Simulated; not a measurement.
**TmH2 (R-3m): phonon inputs changed**

Wanted: the effect of changed and faulty phonon settings on TmH2 (R-3m).

Calculated with an electronic-structure code; DFT PBEsol, scalar-relativistic, plane waves, PAW.

In doubt: a part-filled 4f shell, where there is one, can sit in one of many states, so energies may not be the lowest and differences between runs may mislead; derivatives with an open 4f shell can jump between states, which bears on forces and vibrations.

**1. Starting point**

It takes space group Fm-3m (No. 225, cubic). Conventional cell: a = 5.150 Å, b = 5.150 Å, c = 5.150 Å, α = 90.00°, β = 90.00°, γ = 90.00°. Tm has 8 H at 2.23 Å nearest. Nearest to H lie 4 Tm at 2.23 Å. Farther neighbours are not listed. That group holds within 0.01 Å; judged at 0.001 Å it is R-3m (No. 166).

**2. Modes at Γ**

The cell comes from relaxations at this level that are not shown. The zone centre comes first: it holds the modes that light can see, as far as symmetry allows. No field response is asked, since the mesh shows no gap.

Contents of input.yaml:

```yaml
crystal:
  lattice:
    - [2.5745606973, 0.0, -2.5745606973]
    - [2.5745606973, -2.5745606973, 0.0]
    - [-2.5761964094, -5.1507571066, -2.5761964094]
  atoms:
    - { symbol: Tm, position: [0.5, 0.0, 0.5], spin: -1.54 }
    - { symbol: Tm, position: [0.0, 0.0, 0.0], spin: 1.54 }
    - { symbol: H, position: [0.3750658914, 0.2498682173, 0.1251976741] }
    - { symbol: H, position: [0.8750656856, 0.2498686288, 0.6251970568] }
    - { symbol: H, position: [0.1249343144, 0.7501313712, 0.3748029432] }
    - { symbol: H, position: [0.6249341086, 0.7501317827, 0.8748023259] }
kpoints:
  mp_grid: { grid: [12, 12, 12] }
hamiltonian:
  xc: pbesol
scf:
  occupations: { method: gaussian, width: 0.15 }
output:
  eigenvalues: true
  populations: true
magnetization:
  spin_polarized: true
phonons:
  method: dfpt
```

The run is started by

```console
> dft run input.yaml --threads 8 --pin off --max-ram 14336MiB --backend cpu --events-out ev --progress --plain --runs-dir out
```

Numbers of over 12 decimals in the logs are rounded to 6 here.

The log of the run:

```text
Tm: projections on atomic orbitals take those of the free atom [Kr 4d10] 4f13 5s2 5p6 5d0 6s2, of charge +0.00 (hamiltonian.pseudopotentials.projection_atoms); the dataset's partial waves leave at most 2.0e-4 of an orbital's norm unspanned inside its sphere
Engine: dft, x86_64-unknown-linux-gnu
Pseudopotentials: kind: paw
Pseudopotential: Tm, paw, valence charge 23, recommended cutoff 420 eV (normal), Tm.paw
Pseudopotential: H, paw, valence charge 1, recommended cutoff 420 eV (normal), H.paw
Functional definition: PBEsol
  exchange = pbesol_x
  correlation = pbesol_c
Crystal: 6 atoms, lattice volume = 68.293 Å³
Basis set: ecut = 420 eV, 1297 PW (Γ), exchange–correlation on 90×90×90 points (8 copies of the dense FFT grid, shifted against one another)
Bands: 33, of which v1, the nominal top of the filled ones, is band 25 counted from 1 (24 counted from 0)
Symmetry: 12 space group operations
Space group: R-3m (ITA 166), of the structure as read, at distance tolerance 4.1e-5 Å
Magnetic group: BNS 166.102 (UNI 1332), of the structure as read, at distance tolerance 4.1e-5 Å
k-points: 189 of 1728
Non-local potential: Tm, projectors of the file, l = 0: 3, l = 1: 2, l = 2: 2, l = 3: 3
Non-local potential: H, projectors of the file, l = 0: 2, l = 1: 1
PAW form: soft (Blöchl's): semilocal exchange-correlation on the pseudo side does not see the compensation charge
PAW frozen core: Tm, regenerated for the run's functional, and the local potential with it (the file was generated under x = pbe(κ = 0.804, μ = 0.219515), c = pbe(β = 0.066725))
PAW one-centre angular grid: Tm, 590 points (default); XC on 64 Gauss nodes
PAW one-centre angular grid: H, 110 points (default); XC on 64 Gauss nodes
Initial density: superposition of atomic densities (chi_scale 0.1, normalization cell, long waves kept (reshape's long-wave potential 0.00 eV rms))
Starting moments: Σ|m| = 3.08 μB on 2 of 6 sites
Starting magnetic order: antiferromagnet; a translation exchanges its spin sublattices: spin-degenerate at every k-point
Initial wavefunctions: pseudopotential atomic-orbital guess
Functional: x = pbesol(κ = 0.804, μ = 0.123457), c = pbesol(β = 0.046)
SCF 1 converged in 19 iterations: F = -25657.612025 eV  dr2 = 7.72e-8
  greatest PAW one-centre occupation: 0.995 electrons in one spin orbital (limit 2), on the Tm atom at site 1 (counted from 0), in its partial waves of l = 0
a single point of the input's cell can leave the moments in the input for a lower state (scf.lower_state_search): this run first made a single point of its cell. This run's own SCFs start from the density of the state that the single point found, with the moments in the input. The single point stayed on the moments in the input.
k-points: 476 of 1728 (irreducible under 2 space group operations, time reversal used)
Initial density: read from a saved state, or passed on in memory by an earlier SCF of this step, an earlier step, the calling program or the single point that the run made first
Stability of the state it starts from, as read at its close in the collinear treatment: not read negative (Ritz values of 1 − χ₀K, real part plus size of imaginary part, from 0.30 to 0.37, by its mixing steps under the symmetry group of the SCF that read it); its run was given moments
Starting moments: Σ|m| = 3.08 μB on 2 of 6 sites; this step starts from the density that it was given
the translation (0.5, 0, 0.5) carries every atom to within crystal.symmetry.tolerance of an atom of its element with the starting moment reversed, but both spin channels are solved: the run starts from a saved state that isn't shown to keep it, or this solve from the single point that its walk made first
iter 1 solved again at ethr=3.71e-8 eV; its pass at ethr=3.10e-3 eV (dr2=1.86e-5 eV) is discarded
SCF iter   1: F=—  HF=-25657.612025 eV  |F-HF|=—  |Δ(HF+E_count)|=         —  Δρ=6.33e-7 (↑6.03e-7 ↓6.33e-7)  dr2=1.15e-9  dr2_m=3.08e-12  M=-0.000 μB ∫|m|=2.866 μB  β_m=0.65  ethr=3.71e-8  ⟨swp⟩=5.5  Hψ=261257  notcnv=0
eigensolver tolerance schedule: the retry pair's looser diagonalisation over-reported the residual by 16097.23 of it (diagonalisation noise at 0.24 of the residual, at the tolerance the schedule requests for it); recorded, not acted on — ethr = c·dr2/N_el stays at c = 1.0e-1
preconditioner: auto → Kerker (q_TF=auto, 2.590 Å⁻¹)  [metal: Δε(μ)=0.001 eV  Ē_g=10.562 eV  σ=0.150 eV  W_gap=0.01  n_scr=22 (ndim 8)  ℏωp=30.5 eV  f_vac=0.000  D(μ)=15.87/eV (n_scr^D=324)]
spin=Collinear: Kerker preconditioning applied to the charge; magnetization (m = ρ↑ − ρ↓) channel mixes plain (no charge-response kernel on spin).
SCF iter   2: F=—  HF=-25657.612025 eV  |F-HF|=—  |Δ(HF+E_count)|=   3.69e-8  Δρ=5.53e-7 (↑5.53e-7 ↓4.71e-7)  dr2=6.92e-10  dr2_m=1.80e-11  M=-0.000 μB ∫|m|=2.866 μB  β_m=0.34  ethr=2.31e-12  ⟨swp⟩=4.8  Hψ=105315  notcnv=0
SCF iter   3: F=—  HF=-25657.612025 eV  |F-HF|=—  |Δ(HF+E_count)|=  1.24e-10  Δρ=2.83e-7 (↑2.83e-7 ↓2.48e-7)  dr2=1.83e-10  dr2_m=6.95e-12  M=-0.000 μB ∫|m|=2.866 μB  β_m=0.45  ethr=1.38e-12  ⟨swp⟩=2.1  Hψ=45680  notcnv=0
SCF iter   4: F=—  HF=-25657.612025 eV  |F-HF|=—  |Δ(HF+E_count)|=  1.46e-11  Δρ=2.29e-7 (↑2.29e-7 ↓1.71e-7)  dr2=1.07e-10  dr2_m=5.35e-12  M=-0.000 μB ∫|m|=2.866 μB  β_m=0.72  ethr=1.00e-12  ⟨swp⟩=1.0  Hψ=31417  notcnv=0
SCF iter   5: F=—  HF=-25657.612025 eV  |F-HF|=—  |Δ(HF+E_count)|=  3.64e-12  Δρ=1.47e-7 (↑1.27e-7 ↓1.47e-7)  dr2=4.65e-11  dr2_m=7.90e-13  M=-0.000 μB ∫|m|=2.866 μB  β_m=0.86  ethr=1.00e-12  ⟨swp⟩=2.1  Hψ=48714  notcnv=0
SCF iter   6: F=—  HF=-25657.612025 eV  |F-HF|=—  |Δ(HF+E_count)|=  1.82e-11  Δρ=2.46e-7 (↑1.39e-7 ↓2.46e-7)  dr2=9.37e-11  dr2_m=2.80e-12  M=-0.000 μB ∫|m|=2.866 μB  β_m=0.64  ethr=1.00e-12  ⟨swp⟩=2.6  Hψ=47343  notcnv=0  recentre
SCF iter   7: F=—  HF=-25657.612025 eV  |F-HF|=—  |Δ(HF+E_count)|=  1.46e-11  Δρ=1.38e-7 (↑1.38e-7 ↓1.28e-7)  dr2=5.16e-11  dr2_m=1.99e-12  M=-0.000 μB ∫|m|=2.866 μB  β_m=0.82  ethr=1.00e-12  ⟨swp⟩=2.2  Hψ=45758  notcnv=0
SCF iter   8: F=—  HF=-25657.612025 eV  |F-HF|=—  |Δ(HF+E_count)|=  1.46e-11  Δρ=4.57e-8 (↑4.57e-8 ↓4.02e-8)  dr2=6.81e-12  dr2_m=5.79e-14  M=-0.000 μB ∫|m|=2.866 μB  β_m=0.91  ethr=1.00e-12  ⟨swp⟩=1.0  Hψ=31457  notcnv=0
SCF iter   9: F=—  HF=-25657.612025 eV  |F-HF|=—  |Δ(HF+E_count)|=  3.64e-12  Δρ=5.18e-8 (↑5.18e-8 ↓4.68e-8)  dr2=6.99e-12  dr2_m=1.10e-13  M=-0.000 μB ∫|m|=2.866 μB  β_m=0.95  ethr=1.00e-12  ⟨swp⟩=1.0  Hψ=31472  notcnv=0
SCF iter  10: F=—  HF=-25657.612025 eV  |F-HF|=—  |Δ(HF+E_count)|=  3.64e-12  Δρ=1.69e-8 (↑1.29e-8 ↓1.69e-8)  dr2=4.32e-13  dr2_m=5.85e-14  M=-0.000 μB ∫|m|=2.866 μB  β_m=0.98  ethr=1.00e-12  ⟨swp⟩=1.0  Hψ=31484  notcnv=0
SCF iter  11: F=—  HF=-25657.612025 eV  |F-HF|=—  |Δ(HF+E_count)|=    0.00e0  Δρ=1.47e-7 (↑4.38e-8 ↓1.47e-7)  dr2=1.20e-11  dr2_m=3.59e-12  M=-0.000 μB ∫|m|=2.866 μB  β_m=0.99  ethr=1.00e-12  ⟨swp⟩=1.0  Hψ=31488  notcnv=0
SCF iter  12: F=—  HF=-25657.612025 eV  |F-HF|=—  |Δ(HF+E_count)|=    0.00e0  Δρ=3.94e-9 (↑3.94e-9 ↓2.81e-9)  dr2=2.52e-14  dr2_m=1.40e-15  M=-0.000 μB ∫|m|=2.866 μB  β_m=0.90  ethr=1.00e-12  ⟨swp⟩=1.1  Hψ=31503  notcnv=0
SCF iter  13: F=—  HF=-25657.612025 eV  |F-HF|=—  |Δ(HF+E_count)|=    0.00e0  Δρ=5.18e-9 (↑5.18e-9 ↓1.59e-9)  dr2=2.63e-14  dr2_m=2.90e-15  M=-0.000 μB ∫|m|=2.866 μB  β_m=0.83  ethr=1.00e-12  ⟨swp⟩=1.1  Hψ=31543  notcnv=0
SCF iter  14: F=-25657.612025 eV  HF=-25657.612025 eV  |F-HF|=3.64e-12  |Δ(HF+E_count)|=    0.00e0  Δρ=4.31e-8 (↑2.06e-8 ↓4.31e-8)  dr2=1.39e-12  dr2_m=3.39e-13  M=-0.000 μB ∫|m|=2.866 μB  ethr=1.00e-12  ⟨swp⟩=4.6  Hψ=142358  notcnv=0
SCF 2 converged in 14 iterations: F = -25657.612025 eV  dr2 = 1.39e-12
DFPT response loops at Γ: preconditioner auto → Kerker (q_TF=auto, 2.590 Å⁻¹) (partly filled bands, converged f_vac=0.000); β = 1.00, the filter's whole step (`scf.mixing.beta` (0.30) is not read by the response loops under this deck's `scf.mixing.preconditioner`; to damp them name `kerker` or `kerker_dos`, under which they read `scf.mixing.beta`, and type it under 1.00, their step now; both keys bind the ground state too); Broyden in place of MSR1
SCF converged after 14 iterations
Magnetization: -0.0000 μB (25.0000 up, 25.0000 down)
Absolute magnetization: 2.8605 μB (∫|ρ↑−ρ↓|, with the PAW one-centre terms)
Spin contamination: 0.9748 ħ² per cell (⟨S²⟩ above its minimum at these occupations)
Per-site moments (μB) at R_I (Å): [(-1.399578, 0.919678), (1.399577, 0.919679), (0.00165972, 0.919678), (-0.00165976, 0.919679), (-0.00165976, 0.919679), (0.00165972, 0.919678)]
Free energy (F): -25657.612025 eV
Harris-Foulkes:  -25657.612025 eV  (|F-HF|=3.64e-12)
Internal energy: -25657.433532 eV  (E = F + TS)
E sigma→0 (E₀):  -25657.522779 eV
Entropy (-TS):   -0.178493 eV (-29.749 meV/atom)
Fermi energy:    11.085128 eV
--- Per-component energies (eV) ---
  E_band       = 18.961901
  E_kinetic    = 772.995891
  E_local      = -12247.549558  (includes V_loc(G=0)·N_el)
  E_nonlocal   = 2965.451106
  E_hartree    = 5122.196968
  E_xc         = -372.010970
  E_vxc        = -444.935061  (∫ρ·V_xc dr)
  E_paw        = -14880.994482  (= ΣΔE_a)
  E_vpaw       = -1271.390796  (= ΣTr[D̂ρ^β])
  E_aug_tail   = -0.003570  (compensation charges beyond the density's cutoff)
  E_ewald      = -7019.614660
  E_core_change = 2.095742  (= ΣΔE_core)
  E_smearing   = -0.178493  (= −TS)
  E_closure    = -0.000000  (closes the sum)
  Σ components = -25657.612025   (vs F -25657.612025, Δ=0.00e0)
--- Band table (eV; the first three rows and the last of 952) ---
  k-point 0 ↑: bands = [... 21 lower, 10.7091, 10.9006, 10.9538, 10.9538, 12.2135, 13.4599, 13.4599, 13.4678, ... 4 higher]
  k-point 1 ↑: bands = [... 21 lower, 10.7091, 10.8995, 10.9531, 10.9531, 12.0407, 13.4826, 13.4826, 13.5671, ... 4 higher]
  k-point 2 ↑: bands = [... 21 lower, 10.7091, 10.8969, 10.9515, 10.9515, 11.7586, 13.5456, 13.5456, 13.6231, ... 4 higher]
  k-point 475 ↓: bands = [... 21 lower, 10.5913, 10.6594, 10.9445, 10.9983, 11.0738, 11.1549, 13.5250, 13.5308, ... 4 higher]
--- Phonons (Γ-DFPT): 4 representative perturbations + reference, on 476 of 1728 k-points (Σ response iterations 16) ---
  k mesh reduced under 2 symmetry operations, with k and −k counted as one. Each operation leaves every solved perturbation unchanged. A smaller set is not used because it would not reduce the number of displacements times k-points to solve
  ASR residual: 5.045e-5 → 0.000e0 eV/Å²; symmetrization residual: 3.956e-7 eV/Å²
  ASR residual per site (eV/Å²): 2.64e-5 5.04e-5 3.74e-7 2.67e-7 2.67e-7 3.74e-7
  Γ frequencies (cm⁻¹): 0.00 0.00 0.00 76.44 76.44 124.42 898.67 899.06 899.06 942.67 942.67 989.87 1004.06 1027.31 1027.31 1091.08 1091.08 1093.47
  non-analytic LO–TO correction: not included (Born effective charges unavailable; polar crystals: no LO–TO splitting at Γ)
--- Löwdin populations: 6 sites ---
  site symbol       q [e]    m [muB]
     0     Tm     22.8575    -1.3701
     1     Tm     22.8575     1.3701
     2      H      1.0620     0.0063
     3      H      1.0620    -0.0063
     4      H      1.0620    -0.0063
     5      H      1.0620     0.0063
  spilling = 0.000743 (of n_electrons = 50.000000)
```

The job ended after 3 min (8 threads of Intel Xeon Platinum 8488C (Sapphire Rapids), shared host; peak memory 5.5 GiB; 20 min of CPU time).

In the SCF lines HF is the Harris–Foulkes energy and dr2 the Hartree energy of the density residual, in eV; the loop may stop once dr2 is under the threshold and the program's other checks hold. Hψ counts applications of the Hamiltonian.

Numbers from this step:

- absolute magnetization: 2.861 μB
- site moments: -1.400, 1.400, 0.001660, -0.001660, -0.001660, 0.001660 μB
- volume per atom: 11.38 Å³
- gap on the k-mesh: 0 eV
- sum-rule residual before enforcement: 5.04e-5 eV/Å²
- highest optical mode at the zone centre (no LO-TO term): 1093 cm⁻¹
- lowest optical zone-centre mode: 76.44 cm⁻¹

Patterns of degenerate modes are one choice out of their space. Modes at Γ, with each element's share of the kinetic energy:

| mode | frequency (cm⁻¹) | Tm % | H % |
| --- | --- | --- | --- |
| 1 | 0.0 | 99 | 1 |
| 2 | 0.0 | 99 | 1 |
| 3 | 0.0 | 99 | 1 |
| 4 | 76.4 | 99 | 1 |
| 5 | 76.4 | 99 | 1 |
| 6 | 124.4 | 100 | 0 |
| 7 | 898.7 | 1 | 99 |
| 8 | 899.1 | 1 | 99 |
| 9 | 899.1 | 1 | 99 |
| 10 | 942.7 | 1 | 99 |
| 11 | 942.7 | 1 | 99 |
| 12 | 989.9 | 0 | 100 |
| 13 | 1004.1 | 0 | 100 |
| 14 | 1027.3 | 0 | 100 |
| 15 | 1027.3 | 0 | 100 |
| 16 | 1091.1 | 0 | 100 |
| 17 | 1091.1 | 0 | 100 |
| 18 | 1093.5 | 0 | 100 |

Displacements in mode 5 (76.4 cm⁻¹), the largest set to 1:
```
Tm1 -1.00  0.50  0.50
Tm2  1.00 -0.50 -0.50
H3   0.68 -0.34 -0.34
H4  -0.68  0.34  0.34
H5  -0.68  0.34  0.34
H6   0.68 -0.34 -0.34
```

Displacements in mode 18 (1093.5 cm⁻¹), the largest set to 1:
```
Tm1  0.00  0.00  0.00
Tm2  0.00  0.00  0.00
H3   1.00  1.00  1.00
H4   1.00  1.00  1.00
H5  -1.00 -1.00 -1.00
H6  -1.00 -1.00 -1.00
```

Before it was imposed, the acoustic sum rule was missed by 5.0e-5 eV/Å². Small misses are needed for a sound result but don't prove that mesh and cutoff are converged. The lowest optical mode is real, 76.4 cm⁻¹.

**3. Phonons on a q mesh**

The mesh has a single point along some directions, so zone-edge points there are not solved. Linear response on a 1×1×2 q mesh gives force constants as far as a supercell of that size would.

input.yaml, as its differences from that of step 2:

```diff
@@ -25 +25,9 @@
   method: dfpt
+  qmesh: [1, 1, 2]
+  temperatures: { t_max: 1000, t_step: 50 }
+  qpath:
+    path:
+      - [[0.0, 0.0, 0.0], [0.0, 0.0, -1.0], [0.50015872, 0.25007936, -1.0]]
+      - [[0.74992064, 0.49984128, -0.25007936], [0.5, 0.0, -0.5], [0.0, 0.0, 0.0], [0.74992064, 0.37496032, 0.0]]
+      - [[0.62503968, 0.37496032, -0.62503968], [0.5, 0.5, -0.5], [0.0, 0.0, 0.0]]
+    npoints: 10
```

The log of the run:

```text
[...]
Crystal: 6 atoms, lattice volume = 68.293 Å³
Basis set: ecut = 420 eV, 1297 PW (Γ), exchange–correlation on 90×90×90 points (8 copies of the dense FFT grid, shifted against one another)
Bands: 33, of which v1, the nominal top of the filled ones, is band 25 counted from 1 (24 counted from 0)
Symmetry: 12 space group operations
[...]
k-points: 189 of 1728
[...]
Starting moments: Σ|m| = 3.08 μB on 2 of 6 sites
[...]
SCF 1 converged in 19 iterations: F = -25657.612025 eV  dr2 = 7.72e-8
[...]
SCF iter  13: F=-25657.612025 eV  HF=-25657.612025 eV  |F-HF|=1.46e-11  |Δ(HF+E_count)|=  7.28e-12  Δρ=1.08e-7 (↑1.08e-7 ↓6.08e-8)  dr2=9.55e-12  dr2_m=2.35e-12  M=0.000 μB ∫|m|=2.866 μB  ethr=1.00e-12  ⟨swp⟩=5.4  Hψ=64550  notcnv=0
SCF 2 converged in 13 iterations: F = -25657.612025 eV  dr2 = 9.55e-12
phonons: the bands overlap, so this run is a metal and interpolates without the dipole-dipole term. If the crystal is really an insulator or semiconductor, its LO-TO splitting is missing
NSCF: frozen V_eff on 189 k-points
[...]
WARN: eigensolver did not converge in 2 slots of this pass, the one above among them; of largest residual over every band (σ=↓ k=5): 1 band(s) unlocked (lowest unlocked band 32, counted from 0; max residual 8.26e-6 eV among the unlocked bands, 8.26e-6 eV over every band); of lowest unlocked band (σ=↓ k=5): band 32
[...]
DFPT response loops at q = (0, 0, 0) (fractional): preconditioner auto → Kerker (q_TF=auto, 2.590 Å⁻¹) (partly filled bands, converged f_vac=0.000); β = 1.00, the filter's whole step (`scf.mixing.beta` (0.30) is not read by the response loops under this deck's `scf.mixing.preconditioner`; to damp them name `kerker` or `kerker_dos`, under which they read `scf.mixing.beta`, and type it under 1.00, their step now; both keys bind the ground state too); Broyden in place of MSR1
[...]
SCF converged after 13 iterations
Magnetization: 0.0000 μB (25.0000 up, 25.0000 down)
Absolute magnetization: 2.8605 μB (∫|ρ↑−ρ↓|, with the PAW one-centre terms)
[...]
Per-site moments (μB) at R_I (Å): [(-1.399577, 0.919678), (1.399577, 0.919679), (0.00165972, 0.919678), (-0.00165976, 0.919679), (-0.00165976, 0.919679), (0.00165972, 0.919678)]
Free energy (F): -25657.612025 eV
[...]
Internal energy: -25657.433532 eV  (E = F + TS)
E sigma→0 (E₀):  -25657.522779 eV
Entropy (-TS):   -0.178493 eV (-29.749 meV/atom)
Fermi energy:    11.085128 eV
[...]
--- Band table (eV; the first three rows and the last of 378) ---
  k-point 0 ↑: bands = [... 21 lower, 10.7091, 10.9006, 10.9538, 10.9538, 12.2135, 13.4599, 13.4599, 13.4678, ... 4 higher]
  k-point 1 ↑: bands = [... 21 lower, 10.7091, 10.8995, 10.9531, 10.9531, 12.0407, 13.4826, 13.4826, 13.5671, ... 4 higher]
  k-point 2 ↑: bands = [... 21 lower, 10.7091, 10.8969, 10.9515, 10.9515, 11.7586, 13.5456, 13.5456, 13.6231, ... 4 higher]
  k-point 188 ↓: bands = [... 21 lower, 10.6099, 10.8872, 10.9009, 11.0433, 11.1454, 11.3586, 11.3777, 14.6638, ... 4 higher]
--- Phonons (Γ-DFPT): 4 representative perturbations + reference (Σ response iterations 16) ---
  ASR residual: 1.312e-4 → 0.000e0 eV/Å²; symmetrization residual: 7.736e-8 eV/Å²
  ASR residual per site (eV/Å²): 1.31e-4 7.05e-5 8.55e-7 6.74e-7 6.74e-7 8.55e-7
[...]
--- Phonons (arbitrary-q DFPT): 2 irreducible q on the 1×1×2 mesh ---
  q = [0.0000, 0.0000, 0.0000] (star 1, of the zone-centre solve; hermiticity 2.27e-8, symmetrization 2.55e-11): 0.00 0.00 0.00 76.44 76.44 124.42 898.67 899.06 899.06 942.67 942.67 989.87 1004.06 1027.31 1027.31 1091.08 1091.08 1093.47
  q = [0.0000, 0.0000, -0.5000] (star 1, 4 solved perturbations on 476 of 1728 k-point pairs; hermiticity 5.72e-8, symmetrization 1.12e-9): 55.52 55.52 55.52 55.52 92.41 92.41 908.28 908.28 908.29 908.29 945.63 945.63 1043.34 1043.34 1064.13 1064.13 1064.14 1064.14
  sum rule: each row above includes the acoustic sum rule's correction from the zone centre's row sums; it moved no ω² by more than (0.49 cm⁻¹)²
  mesh force constants: q→R imaginary residual 0.00e0; ASR residual 1.312e-4 → 0.000e0 eV/Å²; symmetrization residual 6.217e-15 eV/Å²
  interpolated dispersion: 73 rows × 18 modes
  density of states and harmonic sums: on the 20×21×12 q-mesh, interpolated from the force constants of a 1×1×2 supercell (no non-analytic term)
  largest difference from the sums on the solved wave vectors: F 1.95e-1 eV, S 3.24e-4 and C_V 1.29e-4 eV/K
  zero-point energy: 0.770723 eV/cell   skipped modes (ω ≤ 0): 3   left out of the sums: 3.31e-5 of the cell's modes: C_V's classical limit lies that fraction below 3 k_B per atom; for a crystal, a wire or a layer, F and S can be off by more, and a phonons.interpolated_qmesh denser along its periods is the remedy for the sampling
--- Löwdin populations: 6 sites ---
  site symbol       q [e]    m [muB]
     0     Tm     22.8575    -1.3701
     1     Tm     22.8575     1.3701
     2      H      1.0620     0.0063
     3      H      1.0620    -0.0063
     4      H      1.0620    -0.0063
     5      H      1.0620     0.0063
  spilling = 0.000743 (of n_electrons = 50.000000)
```

Run time: 5.6 min. Hardware: 8 threads; peak memory 5.8 GiB.

This step gave:

| Item | Value |
| --- | --- |
| sum-rule residual before enforcement | 1.31e-4 eV/Å² |
| lowest mode on the q mesh (acoustic modes at Γ apart) | 55.52 cm⁻¹ |
| highest frequency at a solved wavevector (no LO-TO term at Γ) | 1093 cm⁻¹ |

Frequencies (cm⁻¹) solved at each irreducible wavevector; negative means imaginary. Frequencies by wavevector, by row:

| q in reciprocal lattice units | star | mode 1 | mode 2 | mode 3 | mode 4 | mode 16 | mode 17 | mode 18 |
| --- | --- | --- | --- | --- | --- | --- | --- | --- |
| 0 0 0 | 1 | 0 | 0 | 0 | 76.4 | 1091 | 1091 | 1094 |
| 0 0 -0.5 | 1 | 55.5 | 55.5 | 55.5 | 55.5 | 1064 | 1064 | 1064 |

Symmetry leaves 2 wavevectors to solve. The lowest mode among them, the acoustic zeros apart, lies at q = (0, 0, -0.5) and is real, 55.5 cm⁻¹.

(Continued in part 2 of 2.)

[Logs are printed without paths, hosts, clocks, repeated set-up lines and the standing remarks that a program may print on its own settings, such as how far it seeks lower states.]

[Hosts, paths, dates, database ids (printed as entryN), source tags and the programs' standing remarks are cut or masked in the printed files.]
